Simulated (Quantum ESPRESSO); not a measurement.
# CaSi2 (R-3m): zone-centre phonons, part 2 of 2

Which modes does CaSi2 (R-3m) have at the zone centre?

Quantum ESPRESSO 7.5; DFT LDA, scalar-relativistic, plane waves, PseudoDojo norm-conserving pseudopotentials.

So far. Step 2 (A first look): No gap opens on this mesh, so smearing is kept; the start stands at -3.4 GPa. Step 4 (Ground state): The cell stands at -0.002 GPa, close enough for phonons. The relaxed cell has a = 3.776, c = 15.458 Å (conventional setting).

## Step 5: Linear response at Γ

At q = 0 one unit cell holds all displacements; symmetry groups them into irreducible representations that are solved one by one. With smeared occupations no response to a homogeneous field can be asked.

Input file ph.in:

```
phonons
 &inputph
    prefix='x',
    outdir='./tmp',
    fildyn='g.dyn',
    tr2_ph=1.0d-18,
    alpha_mix(1)=0.4,
    nmix_ph=8,
 /
0.000000000000 0.000000000000 0.000000000000
```

Started as:

```sh
$ OMP_NUM_THREADS=1 mpirun -n 4 ph.x -nk 4 -in ph.in > ph.out
```

What it wrote:

```text
[banners, grids, parts of the stress and lines that vanish by symmetry left out]
[banner, memory and clock lines left out]
Program PHONON v.7.5

     ./tmp/x.save/

     IMPORTANT: XC functional enforced from input :
     Exchange-correlation= PW
                           (   1   4   0   0   0   0   0)
     Any further DFT definition will be discarded
     Please, verify this is what you really want

     G-vector sticks info

     Reading collected, re-writing distributed wavefunctions in ./tmp/

     Number and degeneracy of irreps per q-point
       N         xq(1)         xq(2)         xq(3)   N irreps
       1   0.000000000   0.000000000   0.000000000       6
        1   2   1   1   2   2

     Calculation of q =    0.0000000   0.0000000   0.0000000

     phonons

     bravais-lattice index     =            0
     lattice parameter (alat)  =      10.5732  a.u.
     unit-cell volume          =     429.4217 (a.u.)^3
     number of atoms/cell      =            3
     number of atomic types    =            2
     kinetic-energy cut-off    =      72.0000  Ry
     charge density cut-off    =     288.0000  Ry
     convergence threshold     =      1.0E-18
     beta                      =       0.4000
     number of iterations used =            8
     Exchange-correlation= PW
                           (   1   4   0   0   0   0   0)

     celldm(1)=   10.57317  celldm(2)=    0.00000  celldm(3)=    0.00000
     celldm(4)=    0.00000  celldm(5)=    0.00000  celldm(6)=    0.00000

     crystal axes: (cart. coord. in units of alat)
               a(1) = (  0.3375  0.1948  0.9210 )
               a(2) = ( -0.3375  0.1948  0.9210 )
               a(3) = (  0.0000 -0.3897  0.9210 )

     reciprocal axes: (cart. coord. in units 2 pi/alat)
               b(1) = (  1.4817  0.8554  0.3619 )
               b(2) = ( -1.4817  0.8554  0.3619 )
               b(3) = ( -0.0000 -1.7109  0.3619 )

     Atoms inside the unit cell:

     Cartesian axes

     site n.  atom      mass           positions (alat units)
        1  Ca     40.0780   tau(    1) = (    0.00000    0.00000    0.00000  )
        2  Si     28.0850   tau(    2) = (    0.00000   -0.00000    2.21601  )
        3  Si     28.0850   tau(    3) = (   -0.00000   -0.00000    0.54686  )

     Computing dynamical matrix for
                    q = (   0.0000000   0.0000000   0.0000000 )

     13 Sym.Ops. (with q -> -q+G )

     G cutoff =  815.5358  (  35483 G-vectors)     FFT grid: ( 60, 60, 60)

     number of k points=   189  Marzari-Vanderbilt smearing, width (Ry)=  0.0200

     PseudoPot. # 1 for Ca read from file:
     ./pseudo/Ca.upf
     Pseudo is Norm-conserving + core correction, Zval = 10.0
     Using radial grid of 1724 points,  6 beta functions with:
                l(1) =   0
                l(2) =   0
                l(3) =   1
                l(4) =   1
                l(5) =   2
                l(6) =   2

     PseudoPot. # 2 for Si read from file:
     ./pseudo/Si.upf
     Pseudo is Norm-conserving + core correction, Zval =  4.0
     Using radial grid of 1510 points,  6 beta functions with:
                l(1) =   0
                l(2) =   0
                l(3) =   1
                l(4) =   1
                l(5) =   2
                l(6) =   2

     Mode symmetry, D_3d (-3m)  point group:

     Atomic displacements:
     There are    6 irreducible representations

     Representation     1      1 modes -  To be done

     Representation     2      2 modes -  To be done

     Representation     3      1 modes -  To be done

     Representation     4      1 modes -  To be done

     Representation     5      2 modes -  To be done

     Representation     6      2 modes -  To be done

     Alpha used in Ewald sum =   2.8000

     Representation #   1 mode #   1

     Self-consistent Calculation

     Pert. #  1: Fermi energy shift (Ry) =    -1.0389E-01     0.0000E+00

      iter #   1   av.it.:   6.0
      thresh= 1.000E-02 alpha_mix =  0.400 |ddv_scf|^2 =  4.380E-07

     Pert. #  1: Fermi energy shift (Ry) =    -3.7019E-02     0.0000E+00

      iter #   2   av.it.:  13.2
      thresh= 6.618E-05 alpha_mix =  0.400 |ddv_scf|^2 =  8.442E-09

     Pert. #  1: Fermi energy shift (Ry) =    -4.5137E-02     0.0000E+00

      iter #   3   av.it.:  13.7
      thresh= 9.188E-06 alpha_mix =  0.400 |ddv_scf|^2 =  5.489E-10

     Pert. #  1: Fermi energy shift (Ry) =    -4.3931E-02     0.0000E+00

      iter #   4   av.it.:  13.7
      thresh= 2.343E-06 alpha_mix =  0.400 |ddv_scf|^2 =  4.081E-11

     Pert. #  1: Fermi energy shift (Ry) =    -4.3223E-02     0.0000E+00

      iter #   5   av.it.:  13.6
      thresh= 6.388E-07 alpha_mix =  0.400 |ddv_scf|^2 =  2.809E-13

     Pert. #  1: Fermi energy shift (Ry) =    -4.3235E-02     0.0000E+00

      iter #   6   av.it.:  13.9
      thresh= 5.300E-08 alpha_mix =  0.400 |ddv_scf|^2 =  3.128E-14

     Pert. #  1: Fermi energy shift (Ry) =    -4.3246E-02     0.0000E+00

      iter #   7   av.it.:  14.3
      thresh= 1.769E-08 alpha_mix =  0.400 |ddv_scf|^2 =  6.700E-16

     Pert. #  1: Fermi energy shift (Ry) =    -4.3240E-02     0.0000E+00

      iter #   8   av.it.:  14.6
      thresh= 2.588E-09 alpha_mix =  0.400 |ddv_scf|^2 =  6.805E-18

     Pert. #  1: Fermi energy shift (Ry) =    -4.3241E-02     0.0000E+00

      iter #   9   av.it.:  14.1
      thresh= 2.609E-10 alpha_mix =  0.400 |ddv_scf|^2 =  7.657E-19

     End of self-consistent calculation

     Convergence has been achieved

     Representation #   2 modes #   2   3

     Self-consistent Calculation
      iter #   1   av.it.:   5.3
      thresh= 1.000E-02 alpha_mix =  0.400 |ddv_scf|^2 =  1.492E-08
      iter #   2   av.it.:  13.7
      thresh= 1.221E-05 alpha_mix =  0.400 |ddv_scf|^2 =  1.259E-09
      iter #   3   av.it.:  14.6
      thresh= 3.548E-06 alpha_mix =  0.400 |ddv_scf|^2 =  4.213E-11
      iter #   4   av.it.:  14.3
      thresh= 6.491E-07 alpha_mix =  0.400 |ddv_scf|^2 =  3.113E-13
      iter #   5   av.it.:  14.5
      thresh= 5.580E-08 alpha_mix =  0.400 |ddv_scf|^2 =  2.448E-14
[...]
End of self-consistent calculation

     Convergence has been achieved

     Representation #   3 mode #   4

     Self-consistent Calculation
[...]
End of self-consistent calculation

     Convergence has been achieved

     Representation #   4 mode #   5

     Self-consistent Calculation
[...]
End of self-consistent calculation

     Convergence has been achieved

     Representation #   5 modes #   6   7

     Self-consistent Calculation
[...]
End of self-consistent calculation

     Convergence has been achieved

     Representation #   6 modes #   8   9

     Self-consistent Calculation
[...]
iter #   3   av.it.:  14.6
      thresh= 1.621E-05 alpha_mix =  0.400 |ddv_scf|^2 =  7.435E-10
      iter #   4   av.it.:  15.5
      thresh= 2.727E-06 alpha_mix =  0.400 |ddv_scf|^2 =  5.583E-12
      iter #   5   av.it.:  15.1
      thresh= 2.363E-07 alpha_mix =  0.400 |ddv_scf|^2 =  5.187E-13
      iter #   6   av.it.:  15.4
      thresh= 7.202E-08 alpha_mix =  0.400 |ddv_scf|^2 =  3.274E-14
      iter #   7   av.it.:  15.3
      thresh= 1.810E-08 alpha_mix =  0.400 |ddv_scf|^2 =  1.958E-16
      iter #   8   av.it.:  15.6
      thresh= 1.399E-09 alpha_mix =  0.400 |ddv_scf|^2 =  3.823E-18
      iter #   9   av.it.:  14.4
      thresh= 1.955E-10 alpha_mix =  0.400 |ddv_scf|^2 =  9.518E-19

     End of self-consistent calculation

     Convergence has been achieved

     Number of q in the star =    1
     List of q in the star:
          1   0.000000000   0.000000000   0.000000000

     Diagonalizing the dynamical matrix

     q = (    0.000000000   0.000000000   0.000000000 )

 **************************************************************************
     freq (    1) =      -0.038110 [THz] =      -1.271197 [cm-1]
     freq (    2) =      -0.038110 [THz] =      -1.271197 [cm-1]
     freq (    3) =       0.036974 [THz] =       1.233334 [cm-1]
     freq (    4) =       5.262954 [THz] =     175.553243 [cm-1]
     freq (    5) =       5.262954 [THz] =     175.553243 [cm-1]
     freq (    6) =       8.280437 [THz] =     276.205664 [cm-1]
     freq (    7) =      11.220713 [THz] =     374.282713 [cm-1]
     freq (    8) =      12.806642 [THz] =     427.183588 [cm-1]
     freq (    9) =      12.806642 [THz] =     427.183588 [cm-1]
 **************************************************************************

     Mode symmetry, D_3d (-3m)  point group:

     freq (   1-   2) =         -1.3  [cm-1]   --> E_u  L_3'       I
     freq (   3-   3) =          1.2  [cm-1]   --> A_2u L_2'       I
     freq (   4-   5) =        175.6  [cm-1]   --> E_u  L_3'       I
     freq (   6-   6) =        276.2  [cm-1]   --> A_2u L_2'       I
     freq (   7-   7) =        374.3  [cm-1]   --> A_1g L_1        R
     freq (   8-   9) =        427.2  [cm-1]   --> E_g  L_3        R
```

The job ended after 31 min (4 MPI ranks of Intel Xeon Platinum 8375C at 2.90GHz (Ice Lake), shared host).

Numbers from this step:

```
largest acoustic frequency at the zone centre before the sum rule : -1.27 cm⁻¹
highest optical zone-centre mode (no LO-TO term)                  : 427.2 cm⁻¹
lowest optical zone-centre mode                                   : 175.6 cm⁻¹
```

The acoustic modes at Γ come out as far as 1.3 cm⁻¹ from zero, where they should vanish, a small numerical error.

## Step 6: Modes with the sum rule

A rigid shift of the crystal must cost nothing, but grids and finite bases break this; the acoustic sum rule is imposed before the matrix is diagonalised again.

Input file dynmat.in:

```
 &input
    fildyn='g.dyn',
    asr='crystal',
    fileig='dynmat.eig',
 /
```

Started as:

```sh
$ dynmat.x -in dynmat.in > dynmat.out
```

What it wrote:

```text
[banner, memory and clock lines left out]
Program DYNMAT v.7.5

     Reading Dynamical Matrix from file g.dyn
     ...Force constants read
     ...epsilon and Z* not read (not found on file)
     Acoustic Sum Rule: || Z*(ASR) - Z*(orig)|| =    0.000000E+00
     Acoustic Sum Rule: ||dyn(ASR) - dyn(orig)||=    8.254855E-06
     A direction for q was not specified:TO-LO splitting will be absent

     Polarizability (A^3 units)
     multiply by 1.000000 for Clausius-Mossotti correction
         0.000000    0.000000    0.000000
         0.000000    0.000000    0.000000
         0.000000    0.000000    0.000000

     IR activities are in (D/A)^2/amu units

# mode   [cm-1]    [THz]      IR
    1     -0.00   -0.0000    0.0000
    2      0.00    0.0000    0.0000
    3      0.00    0.0000    0.0000
    4    175.55    5.2630    0.0000
    5    175.55    5.2630    0.0000
    6    276.21    8.2805    0.0000
    7    374.28   11.2207    0.0000
    8    427.18   12.8066    0.0000
    9    427.18   12.8066    0.0000

[end of the log left out, with the tail of the file of modes that dynmat.x writes under the same name]
```

Elapsed: 0.61 s, on 1 thread.

Unit eigenvectors of the mass-weighted matrix after the sum rule; no LO-TO term. The modes at Γ (shares of kinetic energy by element, %):

```
mode  frequency (cm⁻¹)  symmetry  Ca %  Si %
   1               0.0  acoustic    42    58
   2               0.0  acoustic    42    58
   3               0.0  acoustic    42    58
   4             175.6        Eu    58    42
   5             175.6        Eu    58    42
   6             276.2       A2u    58    42
   7             374.3       A1g     0   100
   8             427.2        Eg     0   100
   9             427.2        Eg     0   100
```

Displacements in mode 5 (175.6 cm⁻¹), the largest set to 1:
```
Ca1 -0.13  1.00  0.00
Si2  0.10 -0.71  0.00
Si3  0.10 -0.71  0.00
```

Displacements in mode 9 (427.2 cm⁻¹), the largest set to 1:
```
Ca1  0.00  0.00  0.00
Si2 -0.18  1.00  0.00
Si3  0.18 -1.00  0.00
```

The rule moves no optical mode by more than 0.1 cm⁻¹.

## Step 7: Sum rules set otherwise (asr simple)

The rule can be imposed in more than one way; the choices should agree where the raw error is small.

Input file dynmat.in:

```
 &input
    fildyn='g.dyn',
    asr='simple',
    fileig='dynmat.eig',
 /
```

Started as:

```sh
$ dynmat.x -in dynmat.in > dynmat.out
```

What it wrote:

```text
[banner, memory and clock lines left out]
Program DYNMAT v.7.5

     Reading Dynamical Matrix from file g.dyn
     ...Force constants read
     ...epsilon and Z* not read (not found on file)
     A direction for q was not specified:TO-LO splitting will be absent

     Polarizability (A^3 units)
     multiply by 1.000000 for Clausius-Mossotti correction
         0.000000    0.000000    0.000000
         0.000000    0.000000    0.000000
         0.000000    0.000000    0.000000

     IR activities are in (D/A)^2/amu units

# mode   [cm-1]    [THz]      IR
    1     -0.00   -0.0000    0.0000
    2      0.00    0.0000    0.0000
    3      0.00    0.0000    0.0000
    4    175.56    5.2631    0.0000
    5    175.56    5.2631    0.0000
    6    276.20    8.2803    0.0000
    7    374.28   11.2207    0.0000
    8    427.19   12.8067    0.0000
    9    427.19   12.8067    0.0000

cm-1]
[end of the log left out, with the tail of the file of modes that dynmat.x writes under the same name]
```

It took 0.6 s on 1 thread.

Zone-centre frequencies as printed; negative means imaginary. Modes:

```
mode  frequency (cm⁻¹)
   1                 0
   2                 0
   3                 0
   4             175.6
   5             175.6
   6             276.2
   7             374.3
   8             427.2
   9             427.2
```

Against the first rule no mode moves by more than 0.1 cm⁻¹.

## Step 8: Sum rules set otherwise (asr no)

Without the rule the raw error of the acoustic modes shows.

Input file dynmat.in:

```
 &input
    fildyn='g.dyn',
    asr='no',
    fileig='dynmat.eig',
 /
```

Started as:

```sh
$ dynmat.x -in dynmat.in > dynmat.out
```

What it wrote:

```text
[banner, memory and clock lines left out]
Program DYNMAT v.7.5

     Reading Dynamical Matrix from file g.dyn
     ...Force constants read
     ...epsilon and Z* not read (not found on file)
     A direction for q was not specified:TO-LO splitting will be absent

     Polarizability (A^3 units)
     multiply by 1.000000 for Clausius-Mossotti correction
         0.000000    0.000000    0.000000
         0.000000    0.000000    0.000000
         0.000000    0.000000    0.000000

     IR activities are in (D/A)^2/amu units

# mode   [cm-1]    [THz]      IR
    1     -1.27   -0.0381    0.0000
    2     -1.27   -0.0381    0.0000
    3      1.23    0.0370    0.0000
    4    175.55    5.2630    0.0000
    5    175.55    5.2630    0.0000
    6    276.21    8.2804    0.0000
    7    374.28   11.2207    0.0000
    8    427.18   12.8066    0.0000
    9    427.18   12.8066    0.0000

cm-1]
[end of the log left out, with the tail of the file of modes that dynmat.x writes under the same name]
```

Elapsed: 0.59 s, on 1 thread.

Zone-centre frequencies as printed; negative means imaginary. Modes:

```
mode  frequency (cm⁻¹)
   1             -1.27
   2             -1.27
   3              1.23
   4             175.6
   5             175.6
   6             276.2
   7             374.3
   8             427.2
   9             427.2
```

Against the first rule no mode moves by more than 1.3 cm⁻¹.

## Step 9: Outcome

```json
{
  "space group after relaxation": "R-3m",
  "volume per atom": "21.2 Å³",
  "highest optical zone-centre mode (no LO-TO term)": "427.2 cm⁻¹",
  "lowest optical zone-centre mode": "175.6 cm⁻¹",
  "imaginary optical modes at the zone centre (no q mesh in this session)": "none"
}
```

In words: At the LDA level the optical modes of CaSi2 (R-3m) at the zone centre run from 176 to 427 cm⁻¹. Of the 6 optical modes, 3 are infrared active alone and 3 are Raman active alone; inversion symmetry keeps the two sets apart. These are harmonic frequencies at zero temperature: anharmonic shifts and linewidths and thermal expansion are left out. In a metal the frequencies hang on the k mesh and the smearing, most of all near Kohn anomalies. The structure comes from a database and need not be the phase that is stable at ambient conditions.

[Host names and launcher messages were left out of these logs when they were recorded.]

[Logs are printed without paths, hosts, clocks, repeated set-up lines and the standing remarks that a program may print on its own settings, such as how far it seeks lower states.]

[Hosts, paths, dates, database ids (printed as entryN), source tags and the programs' standing remarks are cut or masked in the printed files.]
